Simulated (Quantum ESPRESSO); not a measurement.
# TlBr: deformation potentials from strained cells, part 2 of 3

Wanted: volume and shear deformation potentials of TlBr, with elastic constants from the same runs. The cell was relaxed beforehand at this level; its volume lies 11.5 % under that of the starting entry.

Quantum ESPRESSO 7.5; DFT LDA, scalar-relativistic, plane waves, PseudoDojo norm-conserving pseudopotentials.

So far. Step 6 (Ground state of the strained cell: uniform, -1 %): The run ends at a pressure of 0.85 GPa. Step 8 (Ground state of the strained cell: along z, +1 %): The run ends at a pressure of -0.26 GPa.

## Step 9: Strained cell: along z, +1 %

The input, bands.in:

```
&control
  verbosity = 'high'
   calculation = 'bands'
   prefix = 'x'
   outdir = './tmp'
   pseudo_dir = './pseudo'
/
&system
  nbnd = 16
   ibrav = 0
   nat = 2
   ntyp = 2
   ecutwfc = 62.0
   occupations = 'fixed'
/
&electrons
  diago_full_acc = .true.
  diago_thr_init = 1.0d-9
   conv_thr = 1.0d-10
   mixing_beta = 0.7
   electron_maxstep = 100
/
ATOMIC_SPECIES
 Tl    204.3800  Tl.upf
 Br     79.9040  Br.upf
CELL_PARAMETERS angstrom
     0.000000000    3.208717832    3.240805010
     3.208717832    0.000000000    3.240805010
     3.208717832    3.208717832    0.000000000
ATOMIC_POSITIONS crystal
 Tl     0.000000000   0.000000000   0.000000000
 Br     0.500000000   0.500000000   0.500000000
K_POINTS crystal
 8
   0.000000000  0.500000000  0.000000000 1
   0.500000000  0.000000000  0.000000000 1
   0.000000000  0.000000000  0.500000000 1
   0.500000000  0.500000000  0.500000000 1
   0.000000000  0.500000000  0.000000000 1
   0.500000000  0.000000000  0.000000000 1
   0.000000000  0.000000000  0.500000000 1
   0.500000000  0.500000000  0.500000000 1
```

Launch:

```bash
OMP_NUM_THREADS=1 mpirun -n 4 pw.x -nk 4 -in bands.in > bands.out
```

The program printed:

```text
[banner, memory and clock lines left out]
Program PWSCF v.7.5

     Atomic positions and unit cell read from directory:
     ./tmp/x.save/

     Message from routine setup:
     using ibrav=0 with symmetry is DISCOURAGED, use correct ibrav instead

     G-vector sticks info

     bravais-lattice index     =            0
     lattice parameter (alat)  =       8.6182  a.u.
     unit-cell volume          =     450.3421 (a.u.)^3
     number of atoms/cell      =            2
     number of atomic types    =            2
     number of electrons       =        20.00
[...]
k =-0.3553 0.3553 0.3518 (  3726 PWs)   bands (ev):

    -9.3533  -5.2953  -5.2952  -5.2482  -5.1950  -5.1924  -0.9870   3.0200
[...]
k = 0.3553 0.3553-0.3518 (  3726 PWs)   bands (ev):

[...]
k = 0.3553 0.3553 0.3518 (  3726 PWs)   bands (ev):

[...]
[... levels at further points cut ...]
          k = 0.3553 0.3553 0.3518 (  3726 PWs)   bands (ev):

    -9.3533  -5.2953  -5.2952  -5.2482  -5.1950  -5.1924  -0.9870   3.0200
     3.0361   4.9450   6.4784   8.6513   8.7036  13.6200  15.6341  15.8072

     XML data file, pseudopotentials, collected wavefunctions
```

Run time: 1.9 s. Hardware: 4 MPI ranks of Arm Neoverse V2, shared host; peak memory 0.26 GiB; 7.5 s of CPU time.

From the highest filled level of the list; bands 1 to 10 are filled. Levels at the listed points:

```
 k1   k2   k3  band 8 (eV)  band 9 (eV)  band 10 (eV)  band 11 (eV)  band 12 (eV)  band 13 (eV)
  0  0.5    0       -1.925       -1.909             0         1.533         3.706         3.759
0.5    0    0       -1.925       -1.909             0         1.533         3.706         3.759
  0    0  0.5       -1.925       -1.909             0         1.533         3.706         3.759
0.5  0.5  0.5       -1.925       -1.909             0         1.533         3.706         3.759
  0  0.5    0       -1.925       -1.909             0         1.533         3.706         3.759
0.5    0    0       -1.925       -1.909             0         1.533         3.706         3.759
  0    0  0.5       -1.925       -1.909             0         1.533         3.706         3.759
0.5  0.5  0.5       -1.925       -1.909             0         1.533         3.706         3.759
```

## Step 10: Ground state of the strained cell: along z, -1 %

The opposite sign, so that central differences cancel the even orders.

The cell differs from the one that the last finished run ended in (a 4.561 → 4.515 Å, b 4.561 → 4.515 Å, α 60.2 → 59.8°, β 60.2 → 59.8°, γ 59.7 → 60.3°).

The input, scf.in:

```
&control
   calculation = 'scf'
   prefix = 'x'
   outdir = './tmp'
   pseudo_dir = './pseudo'
   tprnfor = .true.
   tstress = .true.
/
&system
   ibrav = 0
   nat = 2
   ntyp = 2
   ecutwfc = 62.0
   occupations = 'fixed'
   nbnd = 12
/
&electrons
   conv_thr = 1.0d-10
   mixing_beta = 0.7
   electron_maxstep = 100
/
ATOMIC_SPECIES
 Tl    204.3800  Tl.upf
 Br     79.9040  Br.upf
CELL_PARAMETERS angstrom
     0.000000000    3.208717832    3.176630654
     3.208717832    0.000000000    3.176630654
     3.208717832    3.208717832    0.000000000
ATOMIC_POSITIONS crystal
 Tl     0.000000000   0.000000000   0.000000000
 Br     0.500000000   0.500000000   0.500000000
K_POINTS automatic
 6 6 6 0 0 0
```

Launch:

```bash
OMP_NUM_THREADS=1 mpirun -n 4 pw.x -nk 4 -in scf.in > scf.out
```

The program printed:

```text
[banner, memory and clock lines left out]
Program PWSCF v.7.5

     Message from routine setup:
     using ibrav=0 with symmetry is DISCOURAGED, use correct ibrav instead

     G-vector sticks info

     bravais-lattice index     =            0
     lattice parameter (alat)  =       8.5325  a.u.
     unit-cell volume          =     441.4244 (a.u.)^3
     number of atoms/cell      =            2
     number of atomic types    =            2
     number of electrons       =        20.00
[...]
atom    2 type  2   force =     0.00000000    0.00000000    0.00000000

     Total force =     0.000000     Total SCF correction =     0.000000

     Computing stress (Cartesian axis) and pressure

          total   stress  (Ry/bohr**3)                   (kbar)     P=        2.71
   0.00000479   0.00000000  -0.00000000            0.70        0.00       -0.00
   0.00000000   0.00000479   0.00000000            0.00        0.70        0.00
  -0.00000000   0.00000000   0.00004568           -0.00        0.00        6.72

     XML data file, charge density, pseudopotentials, collected wavefunctions
[key lines of the parts left out:]
!    total energy              =    -153.02284746 Ry
convergence has been achieved in   9 iterations
```

Wall time 6.6 s (4 MPI ranks); peak memory 0.26 GiB; 26 s of CPU time.

The run ends at a pressure of 0.27 GPa.

## Step 11: Strained cell: along z, -1 %

bands.in: that of step 9 with these lines changed.

```diff
@@ -26,4 +26,4 @@
 CELL_PARAMETERS angstrom
-     0.000000000    3.208717832    3.240805010
-     3.208717832    0.000000000    3.240805010
+     0.000000000    3.208717832    3.176630654
+     3.208717832    0.000000000    3.176630654
      3.208717832    3.208717832    0.000000000
```

Launch:

```bash
OMP_NUM_THREADS=1 mpirun -n 4 pw.x -nk 4 -in bands.in > bands.out
```

The program printed:

```text
[banner, memory and clock lines left out]
Program PWSCF v.7.5

     Atomic positions and unit cell read from directory:
     ./tmp/x.save/

     Message from routine setup:
     using ibrav=0 with symmetry is DISCOURAGED, use correct ibrav instead

     G-vector sticks info

     bravais-lattice index     =            0
     lattice parameter (alat)  =       8.5325  a.u.
     unit-cell volume          =     441.4244 (a.u.)^3
     number of atoms/cell      =            2
     number of atomic types    =            2
     number of electrons       =        20.00
[...]
k =-0.3518 0.3518 0.3553 (  3644 PWs)   bands (ev):

    -9.1911  -5.0737  -5.0731  -5.0223  -4.9637  -4.9611  -0.8421   3.2120
[...]
k = 0.3518 0.3518-0.3553 (  3644 PWs)   bands (ev):

[...]
k = 0.3518 0.3518 0.3553 (  3644 PWs)   bands (ev):

[...]
[... levels at further points cut ...]
          k = 0.3518 0.3518 0.3553 (  3644 PWs)   bands (ev):

    -9.1911  -5.0737  -5.0731  -5.0223  -4.9637  -4.9611  -0.8421   3.2120
     3.2286   5.2373   6.6834   8.8785   8.9338  13.9087  15.9272  16.0722

     XML data file, pseudopotentials, collected wavefunctions
```

Elapsed: 2.1 s, on 4 MPI ranks; peak memory 0.26 GiB; 8 s of CPU time.

From the highest filled level of the list; bands 1 to 10 are filled. Levels at the listed points:

```
 k1   k2   k3  band 8 (eV)  band 9 (eV)  band 10 (eV)  band 11 (eV)  band 12 (eV)  band 13 (eV)
  0  0.5    0       -2.025       -2.009             0         1.446         3.641         3.696
0.5    0    0       -2.025       -2.009             0         1.446         3.641         3.696
  0    0  0.5       -2.025       -2.009             0         1.446         3.641         3.696
0.5  0.5  0.5       -2.025       -2.009             0         1.446         3.641         3.696
  0  0.5    0       -2.025       -2.009             0         1.446         3.641         3.696
0.5    0    0       -2.025       -2.009             0         1.446         3.641         3.696
  0    0  0.5       -2.025       -2.009             0         1.446         3.641         3.696
0.5  0.5  0.5       -2.025       -2.009             0         1.446         3.641         3.696
```

## Step 12: Ground state of the strained cell: shear along [111], +1 %

A shear along [111] gives the trigonal potential and C44.

The cell differs from the one that the last finished run ended in (a 4.515 → 4.584 Å, b 4.515 → 4.584 Å, c 4.538 → 4.584 Å, α 59.8 → 58.7°, β 59.8 → 58.7°, γ 60.3 → 58.7°).

scf.in: that of step 10 with these lines changed.

```diff
@@ -25,5 +25,5 @@
 CELL_PARAMETERS angstrom
-     0.000000000    3.208717832    3.176630654
-     3.208717832    0.000000000    3.176630654
-     3.208717832    3.208717832    0.000000000
+     0.064174357    3.240805010    3.240805010
+     3.240805010    0.064174357    3.240805010
+     3.240805010    3.240805010    0.064174357
 ATOMIC_POSITIONS crystal
```

Launch:

```bash
OMP_NUM_THREADS=1 mpirun -n 4 pw.x -nk 4 -in scf.in > scf.out
```

The program printed:

```text
[banner, memory and clock lines left out]
Program PWSCF v.7.5

     Message from routine setup:
     using ibrav=0 with symmetry is DISCOURAGED, use correct ibrav instead

     G-vector sticks info

     bravais-lattice index     =            0
     lattice parameter (alat)  =       8.6618  a.u.
     unit-cell volume          =     445.7504 (a.u.)^3
     number of atoms/cell      =            2
     number of atomic types    =            2
     number of electrons       =        20.00
[...]
atom    2 type  2   force =    -0.00000000    0.00000000    0.00000000

     Total force =     0.000000     Total SCF correction =     0.000000

     Computing stress (Cartesian axis) and pressure

          total   stress  (Ry/bohr**3)                   (kbar)     P=       -0.16
  -0.00000112  -0.00000406  -0.00000406           -0.16       -0.60       -0.60
  -0.00000406  -0.00000112  -0.00000406           -0.60       -0.16       -0.60
  -0.00000406  -0.00000406  -0.00000112           -0.60       -0.60       -0.16

     XML data file, charge density, pseudopotentials, collected wavefunctions
[key lines of the parts left out:]
!    total energy              =    -153.02289719 Ry
convergence has been achieved in   9 iterations
```

Run time: 6.6 s. Hardware: 4 MPI ranks; peak memory 0.26 GiB.

The run ends at a pressure of -0.02 GPa.

## Step 13: Strained cell: shear along [111], +1 %

bands.in: that of step 11 with these lines changed.

```diff
@@ -26,5 +26,5 @@
 CELL_PARAMETERS angstrom
-     0.000000000    3.208717832    3.176630654
-     3.208717832    0.000000000    3.176630654
-     3.208717832    3.208717832    0.000000000
+     0.064174357    3.240805010    3.240805010
+     3.240805010    0.064174357    3.240805010
+     3.240805010    3.240805010    0.064174357
 ATOMIC_POSITIONS crystal
```

Launch:

```bash
OMP_NUM_THREADS=1 mpirun -n 4 pw.x -nk 4 -in bands.in > bands.out
```

The program printed:

```text
[banner, memory and clock lines left out]
Program PWSCF v.7.5

     Atomic positions and unit cell read from directory:
     ./tmp/x.save/

     Message from routine setup:
     using ibrav=0 with symmetry is DISCOURAGED, use correct ibrav instead

     G-vector sticks info

     bravais-lattice index     =            0
     lattice parameter (alat)  =       8.6618  a.u.
     unit-cell volume          =     445.7504 (a.u.)^3
     number of atoms/cell      =            2
     number of atomic types    =            2
     number of electrons       =        20.00
[...]
k =-0.3643 0.3572 0.3572 (  3674 PWs)   bands (ev):

    -9.2639  -5.1903  -5.1777  -5.1363  -5.0773  -5.0761  -0.8835   3.0926
[...]
k = 0.3572 0.3572-0.3643 (  3674 PWs)   bands (ev):

[...]
k = 0.3501 0.3501 0.3501 (  3702 PWs)   bands (ev):

[...]
[... levels at further points cut ...]
          k = 0.3501 0.3501 0.3501 (  3702 PWs)   bands (ev):

    -9.2813  -5.1832  -5.1832  -5.1304  -5.0800  -5.0800  -0.9940   3.1692
     3.1692   5.1534   6.6579   8.9413   8.9413  13.7862  15.6706  15.8765

     XML data file, pseudopotentials, collected wavefunctions
```

It took 2 s on 4 MPI ranks; peak memory 0.26 GiB; 7.8 s of CPU time.

From the highest filled level of the list; bands 1 to 10 are filled. Levels at the listed points:

```
 k1   k2   k3  band 8 (eV)  band 9 (eV)  band 10 (eV)  band 11 (eV)  band 12 (eV)  band 13 (eV)
  0  0.5    0       -2.061       -2.018        -0.087         1.398         3.539         3.655
0.5    0    0       -2.061       -2.018        -0.087         1.398         3.539         3.655
  0    0  0.5       -2.061       -2.018        -0.087         1.398         3.539         3.655
0.5  0.5  0.5       -1.984       -1.984             0         1.504         3.788         3.788
  0  0.5    0       -2.061       -2.018        -0.087         1.398         3.539         3.655
0.5    0    0       -2.061       -2.018        -0.087         1.398         3.539         3.655
  0    0  0.5       -2.061       -2.018        -0.087         1.398         3.539         3.655
0.5  0.5  0.5       -1.984       -1.984             0         1.504         3.788         3.788
```

## Step 14: Ground state of the strained cell: shear along [111], -1 %

The opposite sign, so that central differences cancel the even orders.

The cell differs from the one that the last finished run ended in (a 4.584 → 4.493 Å, b 4.584 → 4.493 Å, c 4.584 → 4.493 Å, α 58.7 → 61.3°, β 58.7 → 61.3°, γ 58.7 → 61.3°).

scf.in: that of step 12 with these lines changed.

```diff
@@ -25,5 +25,5 @@
 CELL_PARAMETERS angstrom
-     0.064174357    3.240805010    3.240805010
-     3.240805010    0.064174357    3.240805010
-     3.240805010    3.240805010    0.064174357
+    -0.064174357    3.176630654    3.176630654
+     3.176630654   -0.064174357    3.176630654
+     3.176630654    3.176630654   -0.064174357
 ATOMIC_POSITIONS crystal
```

Launch:

```bash
OMP_NUM_THREADS=1 mpirun -n 4 pw.x -nk 4 -in scf.in > scf.out
```

The program printed:

```text
[banner, memory and clock lines left out]
Program PWSCF v.7.5

     Message from routine setup:
     using ibrav=0 with symmetry is DISCOURAGED, use correct ibrav instead

     G-vector sticks info

     bravais-lattice index     =            0
     lattice parameter (alat)  =       8.4903  a.u.
     unit-cell volume          =     445.7486 (a.u.)^3
     number of atoms/cell      =            2
     number of atomic types    =            2
     number of electrons       =        20.00
[...]
atom    2 type  2   force =    -0.00000000   -0.00000000    0.00000000

     Total force =     0.000000     Total SCF correction =     0.000000

     Computing stress (Cartesian axis) and pressure

          total   stress  (Ry/bohr**3)                   (kbar)     P=       -0.17
  -0.00000115   0.00000355   0.00000355           -0.17        0.52        0.52
   0.00000355  -0.00000115   0.00000355            0.52       -0.17        0.52
   0.00000355   0.00000355  -0.00000115            0.52        0.52       -0.17

     XML data file, charge density, pseudopotentials, collected wavefunctions
[key lines of the parts left out:]
!    total energy              =    -153.02290095 Ry
convergence has been achieved in   9 iterations
```

Elapsed: 6.7 s, on 4 MPI ranks; peak memory 0.26 GiB.

The run ends at a pressure of -0.02 GPa.

(Part 2 of 3 ends here.)

[Launcher and loader lines and one remark on files are left out of these logs.]

[Logs are printed without paths, hosts, clocks, repeated set-up lines and the standing remarks that a program may print on its own settings, such as how far it seeks lower states.]

[Hosts, paths, dates, database ids (printed as entryN), source tags and the programs' standing remarks are cut or masked in the printed files.]
